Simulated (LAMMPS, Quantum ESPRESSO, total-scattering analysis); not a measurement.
# Vegard volume, interaction parameter and miscibility gap of a random zinc-blende (Cd,Zn)Se alloy

Mixing ZnSe into CdSe tunes the band gap and the lattice constant together, so a grower needs to know the cell size at a given composition and whether the mixture will stay mixed. Both can be estimated from the volumes and energies of the end members and one alloy cell. The first attempt below contains an error in the temperature at which the miscibility gap closes. It is left where it occurred and corrected further on.

## From cell energies to a miscibility gap

Cd and Zn share the cation sites at random, while Se fills the other sites. With x the fraction of Zn on the mixed sites, Vegard's rule takes the lattice constant as linear in x. The cubic zinc-blende cell holds eight atoms, so its edge is twice the cube root l of the volume an atom, and the rule can be applied to l:

V_Veg = [(1 − x) l_A + x l_B]³

Here A is CdSe and B is ZnSe. The enthalpy of mixing is the alloy's energy less the weighted energies of the end members. At one temperature the classical kinetic energies cancel, and at ambient pressure the pressure–volume term is negligible. With m atoms for each mixed site,

ΔH = m [U − (1 − x) U_A − x U_B]

The regular-solution model assumes random mixing and an interaction parameter Ω that depends on neither composition nor temperature. The free energy of mixing is then

ΔG = Ω x(1 − x) + k_BT [x ln x + (1 − x) ln(1 − x)]

The spinodal, where the curvature ∂²ΔG/∂x² vanishes, follows as

k_BT_s = 2Ω x(1 − x)

Its maximum lies at x = ½. By the symmetry of the model the gap closes at that same point:

T_c = Ω/(2k_B)

| quantity | symbol | value | unit | origin |
| --- | --- | --- | --- | --- |
| fraction of Zn on the mixed sites | x | 0.4062 | – | from the composition of the cell |
| atoms a mixed site | m | 2 | – | from the formula |
| volume an atom of CdSe at 300 K | V_A | 27.855 | Å³ | computed [1] |
| mean potential energy an atom of CdSe at 300 K | U_A | −2.4835 | eV | computed [1] |
| volume an atom of ZnSe at 300 K | V_B | 22.873 | Å³ | computed [1] |
| mean potential energy an atom of ZnSe at 300 K | U_B | −2.6566 | eV | computed [1] |
| mean potential energy an atom of the alloy at 300 K | U | −2.5403 | eV | computed [1] |
| growth or anneal temperature | T | 800 | K | chosen condition |

[1] Computed: LAMMPS, classical molecular dynamics, Stillinger-Weber II-VI potential (Zhou and co-workers, 2013).

Constants: k_B = 8.6173×10⁻⁵ eV/K.

## Cell size

The two length scales are

l_A = (27.855 Å³)^(1/3) = 3.0313 Å

l_B = (22.873 Å³)^(1/3) = 2.8386 Å

Relative to their mean, the lattice mismatch is

Δa/a = 100 % × (2.8386 − 3.0313)/2.935 = −6.57 %

Vegard's rule then gives

V_Veg = (0.5938 × 3.0313 Å + 0.4062 × 2.8386 Å)³ = 25.751 Å³ an atom

The corresponding cubic cell edge is about 5.9 Å.

## Energy of mixing

The enthalpy is a small difference between large energies, so all decimals must be kept until the subtraction is done:

ΔH = 1000 meV/eV × 2 × [−2.5403 + 0.5938 × 2.4835 + 0.4062 × 2.6566] eV = 27.0 meV a mixed site

The positive sign means that mixing costs energy. The interaction parameter is

Ω = 27.0 meV/(0.4062 × 0.5938) = 112 meV

## Top of the gap, first attempt

The simulation energies are given an atom, and there are two atoms for each mixed site. Halving Ω to put it on the same footing gives

T_c = (0.112 eV/2)/(2 × 8.6173×10⁻⁵ eV/K) = 325 K

The gap would thus close just above room temperature. The spinodal at the alloy's own composition offers a check, since it cannot lie above the top of the gap:

T_s = 2 × 0.112 eV × 0.4062 × 0.5938/(8.6173×10⁻⁵ eV/K) = 627 K

This point on the curve is far above the supposed maximum, so one of the two temperatures must be wrong.

## One basis for energy and entropy

The fault is the halving. The entropy in ΔG is counted for each mixed site, because only Cd and Zn can exchange places. The Se sites have a single kind of occupant and add no entropy of mixing. Dividing the energy by two while leaving the entropy whole compares an atom with a site. Had both been halved, the factor would have cancelled.

With Ω kept at its value for a mixed site,

T_c = 0.112 eV/(2 × 8.6173×10⁻⁵ eV/K) = 650 K

The spinodal temperature of 627 K now lies below the top. The ratio 627/650 = 0.965 agrees with 4x(1 − x), as the two formulas require.

For an anneal at 800 K, the free energy of mixing is

ΔG = 27.0 meV + 1000 meV/eV × 8.6173×10⁻⁵ eV/K × 800 K × (−0.6754) = −19.6 meV a mixed site

The negative value favours the alloy over separate CdSe and ZnSe. It does not by itself exclude a split into two alloys of other compositions. What excludes that, within the model, is that 800 K lies above T_c.

| step | symbol | value | unit |
| --- | --- | --- | --- |
| length scale of end member A | l_A | 3.0313 | Å |
| length scale of end member B | l_B | 2.8386 | Å |
| lattice mismatch | Δa/a | −6.57 | % |
| volume an atom by Vegard's rule | V_Veg | 25.751 | Å³ |
| enthalpy of mixing a mixed site | ΔH | 27.0 | meV |
| interaction parameter | Ω | 112 | meV |
| top of the miscibility gap | T_c | 650 | K |
| spinodal temperature at this composition | T_s | 627 | K |
| free energy of mixing a site at T | ΔG | −19.6 | meV |

| quantity | this estimate | held against | unit | estimate less reference |
| --- | --- | --- | --- | --- |
| volume an atom | 25.751 | 25.714 (a) | Å³ | +0.037 (+0.1 %) |

(a) Full calculation, as in [1].

## How far the answers reach

Vegard's rule does give the size of this cell. The reference is a molecular-dynamics run of the alloy at 300 K, and the estimate exceeds its volume by 0.1 %, or about a third of that in the lattice constant. The end-member volumes come from the same fitted classical potential, so the agreement supports the interpolation and not the potential's absolute volumes.

The gap temperature is less secure. Noise of about 1 meV an atom becomes 2 meV or somewhat more for a mixed site, close to a tenth of ΔH. Since T_c is proportional to ΔH, this alone makes it uncertain by roughly 60 K. A single composition also cannot show whether Ω differs between the Cd-rich and Zn-rich sides, which would shift the top away from x = ½.

The mean-field treatment errs towards too high a T_c, because it leaves out short-range order and vibrational entropy. An error in the potential could act either way: an Ω larger by about a quarter would raise the top of the gap to the anneal temperature. The model also considers only zinc blende, whereas bulk CdSe prefers wurtzite, so a Cd-rich alloy may change structure instead of separating within the cubic phase.

A uniform epitaxial layer grown below the calculated spinodal would not contradict the result, since slow cation diffusion and the coherency strain of a layer held to its substrate both hinder decomposition.

## A rule of thumb

For a zinc-blende alloy with a shared anion and a mismatch of 6 or 7 %, interpolating the lattice constant linearly should give the volume to within a few tenths of a per cent. This example supports the rule at one composition. It applies to a random, unstrained alloy whose end members have the same structure and temperature. Their lattice constants should also come from the same source, because a 1 % inconsistency between sources can outweigh the error of the rule itself.

Wall times in the study that this comes from, which may hold more runs than are used here, on shared hosts:

| program | run | level | formula | atoms | k-mesh | cutoff | hardware | runs | wall time |
| --- | --- | --- | --- | --- | --- | --- | --- | --- | --- |
| Quantum ESPRESSO's pw.x | cell relaxation | LDA | CdSe | 2 | 10×10×10 | 40 Ry | 4 MPI ranks of Arm Neoverse V1 | 1 | 45 s |
| Quantum ESPRESSO's pw.x | SCF | LDA | CdSe | 2 | 8×8×8 | 40 Ry | 4 MPI ranks of Arm Neoverse V1 | 4 | 6.7 to 11 s each |
| Quantum ESPRESSO's pw.x | bands at fixed density | LDA | CdSe | 2 | – | 40 Ry | 4 MPI ranks of Arm Neoverse V1 | 6 | 1.5 to 1.7 s each |
| Quantum ESPRESSO's pw.x | relaxation of atoms | LDA | CdSe | 2 | 8×8×8 | 40 Ry | 4 MPI ranks of Arm Neoverse V1 | 2 | 47 s each |

Each time is that of one step. Some steps read the files of earlier runs, which need not all be listed here.

[Starting structures of one or more of these runs were taken from the Materials Project.]

[This study's Quantum ESPRESSO runs used version 7.5.]
